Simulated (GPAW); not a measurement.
# Optical spectrum of BaAg2As2, level by level

Settings are changed, step by step, from a base run on BaAg2As2.

Program: GPAW 26.7.0. Level of theory: DFT, PBE, plane-wave PAW (GPAW data sets), scalar-relativistic, RPA, optical limit. Results are calculated unless marked as measured.

Most raw output is cut from this account.

## Step 1: Starting point

The structure is tetragonal, space group I4/mmm (No. 139). The conventional cell has a = 4.603 Å, b = 4.603 Å, c = 10.867 Å, α = 90.00°, β = 90.00°, γ = 90.00°. Ba has 10 As at 3.49 to 4.18 Å and 8 Ag at 3.56 Å nearest. Nearest to Ag lie 4 As at 2.72 Å and 4 Ag at 3.25 Å and 4 Ba at 3.56 Å. Nearest to As lie 1 As at 2.52 Å and 4 Ag at 2.72 Å and 5 Ba at 3.49 to 4.18 Å. Farther neighbours are not listed.

As a file:

```
Ba Ag As
1.0
    -2.30125    2.30125    5.43360
     2.30125   -2.30125    5.43360
     2.30125    2.30125   -5.43360
Ba Ag As
1 2 2
Cartesian
  0.0000 0.0000 0.0000
  2.3013 0.0000 2.7168
  0.0000 2.3013 2.7168
  0.0000 0.0000 6.6920
  0.0000 0.0000 4.1752
```

## Step 2: Ground state

First the ground state: is it a metal or has it a gap?

This step: DFT, PBE, plane-wave PAW (GPAW data sets), scalar-relativistic, ground state (GPAW 26.7.0).

Input file gs.py:

```python
from ase import Atoms
from ase.dft.bandgap import bandgap
from gpaw import GPAW, PW, FermiDirac

atoms = Atoms(['Ba', 'Ag', 'Ag', 'As', 'As'],
              cell=[[-2.301250000000, 2.301250000000, 5.433600000000],
                    [2.301250000000, -2.301250000000, 5.433600000000],
                    [2.301250000000, 2.301250000000, -5.433600000000]],
              scaled_positions=[[0.000000000000, 0.000000000000, 0.000000000000],
                                [0.250000000000, 0.750000000000, 0.500000000000],
                                [0.750000000000, 0.250000000000, 0.500000000000],
                                [0.615800000000, 0.615800000000, 0.000000000000],
                                [0.384200000000, 0.384200000000, 0.000000000000]],
              pbc=[True, True, True])
atoms.calc = GPAW(mode=PW(500), xc='PBE', kpts={'size': (7, 7, 7), 'gamma': True},
                  occupations=FermiDirac(0.05), maxiter=150, txt='gs.txt')
print('energy (eV)', atoms.get_potential_energy())
print('Fermi level (eV)', atoms.calc.get_fermi_level())
print('valence electrons', atoms.calc.get_number_of_electrons())
print('gap (eV)', bandgap(atoms.calc, output=None)[0])
print('direct gap (eV)', bandgap(atoms.calc, direct=True, output=None)[0])
atoms.calc.write('gs.gpw')
```

On the command line:

```sh
$ OMP_NUM_THREADS=1 python gs.py
```

Wall time 2.4 min (1 thread of Arm Neoverse V1, shared host); peak memory 0.29 GiB.

This step gave:

| Quantity | Value |
| --- | --- |
| energy | -19.31 eV |
| Fermi energy | 8.299 eV |
| electrons | 54 |

There are states at the Fermi level within the smearing, so the occupations stay smeared and the carriers get a Drude term.

## Step 3: Bands for the response

The response needs many more empty bands than the density does.

This step: DFT, PBE, plane-wave PAW (GPAW data sets), scalar-relativistic, bands at fixed density (GPAW 26.7.0).

Input file nscf.py:

```python
from ase.dft.bandgap import bandgap
from gpaw import GPAW, FermiDirac

calc = GPAW('gs.gpw').fixed_density(kpts={'size': (10, 10, 10), 'gamma': True}, nbands=71, convergence={'bands': 65},
                                    occupations=FermiDirac(0.05), txt='nscf.txt')
print('gap (eV)', bandgap(calc, output=None)[0])
print('direct gap (eV)', bandgap(calc, direct=True, output=None)[0])
print('top band over the Fermi level (eV)', min(calc.get_eigenvalues(kpt=k)[64] for k in range(len(calc.get_ibz_k_points()))) - calc.get_fermi_level())
calc.write('full.gpw', mode='all')
```

On the command line:

```sh
$ OMP_NUM_THREADS=1 python nscf.py
```

It took 22 min on 1 thread; peak memory 0.65 GiB.

## Step 4: Dielectric function, RPA

Transitions between filled and empty bands, summed over the zone, give the optical response, so mesh, band count and broadening shape it.

The induced potential is part of this response.

This step: DFT, PBE, plane-wave PAW (GPAW data sets), scalar-relativistic, RPA, optical limit (GPAW 26.7.0).

Input file df.py:

```python
from gpaw.response.df import DielectricFunction

df = DielectricFunction('full.gpw', frequencies={'type': 'nonlinear', 'domega0': 0.03, 'omega2': 8},
                        ecut=60,
                        eta=0.2,
                        nbands=65,
                        rate=0.1,
                        txt='df.txt')
for direction in ['x', 'z']:
    df.get_dielectric_function(xc='RPA', direction=direction, filename=f'df_{direction}.csv')
```

On the command line:

```sh
$ OMP_NUM_THREADS=1 python df.py
```

Run time: 4.6 min. Hardware: 1 thread; peak memory 0.62 GiB.

Sum at mesh points, not converged in k. The Im ε by photon energy; read off at these points:

| photon energy (eV) | E ∥ x | E ∥ z |
| --- | --- | --- |
| 0.50 | 16.6 | 48.1 |
| 1.00 | 7.14 | 33.6 |
| 1.50 | 9.34 | 23.8 |
| 2.00 | 8.14 | 13.2 |
| 2.50 | 9.35 | 10.1 |
| 2.78 | 10.5 | 9.65 |
| 3.00 | 9.95 | 9.38 |
| 3.50 | 9.72 | 7.72 |
| 4.00 | 9.01 | 6.82 |
| 4.50 | 8.95 | 6.13 |
| 5.00 | 7.51 | 6.03 |
| 5.50 | 6.14 | 5.32 |
| 6.00 | 5.45 | 5.31 |
| 6.50 | 5.04 | 4.86 |
| 7.00 | 4.40 | 3.97 |
| 7.50 | 3.78 | 3.71 |
| 8.00 | 3.56 | 3.08 |
| 8.50 | 2.88 | 2.51 |
| 9.00 | 2.62 | 2.07 |
| 9.50 | 2.22 | 1.74 |
| 10.00 | 1.80 | 1.48 |
| 10.50 | 1.52 | 1.42 |
| 11.00 | 1.37 | 1.24 |
| 11.50 | 1.11 | 1.08 |
| 12.00 | 0.967 | 0.941 |
| 12.50 | 0.930 | 0.945 |
| 13.00 | 0.883 | 0.857 |
| 13.50 | 0.877 | 0.794 |
| 14.00 | 0.824 | 0.798 |
| 14.50 | 0.846 | 0.849 |
| 15.00 | 0.839 | 0.852 |
| 15.50 | 0.923 | 0.841 |
| 16.00 | 0.938 | 0.812 |
| 16.50 | 0.906 | 0.789 |
| 17.00 | 0.852 | 0.739 |
| 17.50 | 0.876 | 0.776 |
| 18.00 | 0.859 | 0.780 |
| 18.50 | 0.848 | 0.755 |
| 19.00 | 0.874 | 0.765 |
| 19.50 | 0.822 | 0.773 |
| 20.00 | 0.713 | 0.733 |

The most distinct maxima of the Im ε (E ∥ x) lie at 1.56 and 2.78 eV, the highest at 2.78 eV. 

## Step 5: ALDA kernel

The adiabatic LDA kernel adds short-range exchange and correlation to the response; in crystals it binds no excitons.

This step: DFT, PBE, plane-wave PAW (GPAW data sets), scalar-relativistic, linear-response TDDFT with the ALDA kernel, optical limit (GPAW 26.7.0).

df.py: that of step 4 with these lines changed.

```diff
@@ -9,2 +9,2 @@
 for direction in ['x', 'z']:
-    df.get_dielectric_function(xc='RPA', direction=direction, filename=f'df_{direction}.csv')
+    df.get_dielectric_function(xc='ALDA', direction=direction, filename=f'df_{direction}.csv')
```

On the command line:

```sh
$ OMP_NUM_THREADS=1 python df.py
```

The job ended after 4.7 min (1 thread; peak memory 1.6 GiB).

The runs together, line E ∥ x. The Im ε, E ∥ x by photon energy; read off at these points:

| photon energy (eV) | base run | ALDA kernel |
| --- | --- | --- |
| 1.0 | 7.14 | 7.24 |
| 1.6 | 9.48 | 9.72 |
| 2.0 | 8.14 | 8.39 |
| 2.8 | 10.5 | 10.9 |
| 3.0 | 9.95 | 10.4 |
| 4.0 | 9.01 | 9.43 |
| 5.0 | 7.51 | 7.64 |
| 6.0 | 5.45 | 5.61 |
| 7.0 | 4.40 | 4.49 |
| 8.0 | 3.56 | 3.56 |
| 9.0 | 2.62 | 2.57 |
| 10.0 | 1.80 | 1.74 |
| 11.0 | 1.37 | 1.36 |
| 12.0 | 0.967 | 0.969 |
| 13.0 | 0.883 | 0.907 |
| 14.0 | 0.824 | 0.862 |
| 15.0 | 0.839 | 0.889 |
| 16.0 | 0.938 | 0.993 |
| 17.0 | 0.852 | 0.906 |
| 18.0 | 0.859 | 0.915 |
| 19.0 | 0.874 | 0.904 |
| 20.0 | 0.713 | 0.741 |

## Step 6: What came out

**Reading.** The carriers' damping of 0.1 eV is typed, not computed; it shapes the response at the lowest energies. Spin-orbit coupling is left out although heavy atoms are present. The curves end at 20 eV, about where the summed bands run out. In this version of GPAW the matrix elements of the optical limit are incomplete, which can lower ε − 1 by up to a tenth where first-row anions or d states rule, and shift it by more in d metals. GPAW's carrier term has the form −ωp²/(ω + i·rate)², which damps like twice the rate and fails at low energy, so the curves leave the lowest energies out. In the base run the sum runs over mesh points 0.19 Å⁻¹ apart with no interpolation, so peaks are partly noise of the mesh, and the Drude plasma energy, a sum over the Fermi surface, isn't converged.

[Machine, clock and banner lines and Python warnings are left out of the logs.]

[Logs are printed without paths, hosts, clocks, repeated set-up lines and the standing remarks that a program may print on its own settings, such as how far it seeks lower states.]

[Hosts, paths, dates, database ids (printed as entryN), source tags and the programs' standing remarks are cut or masked in the printed files.]
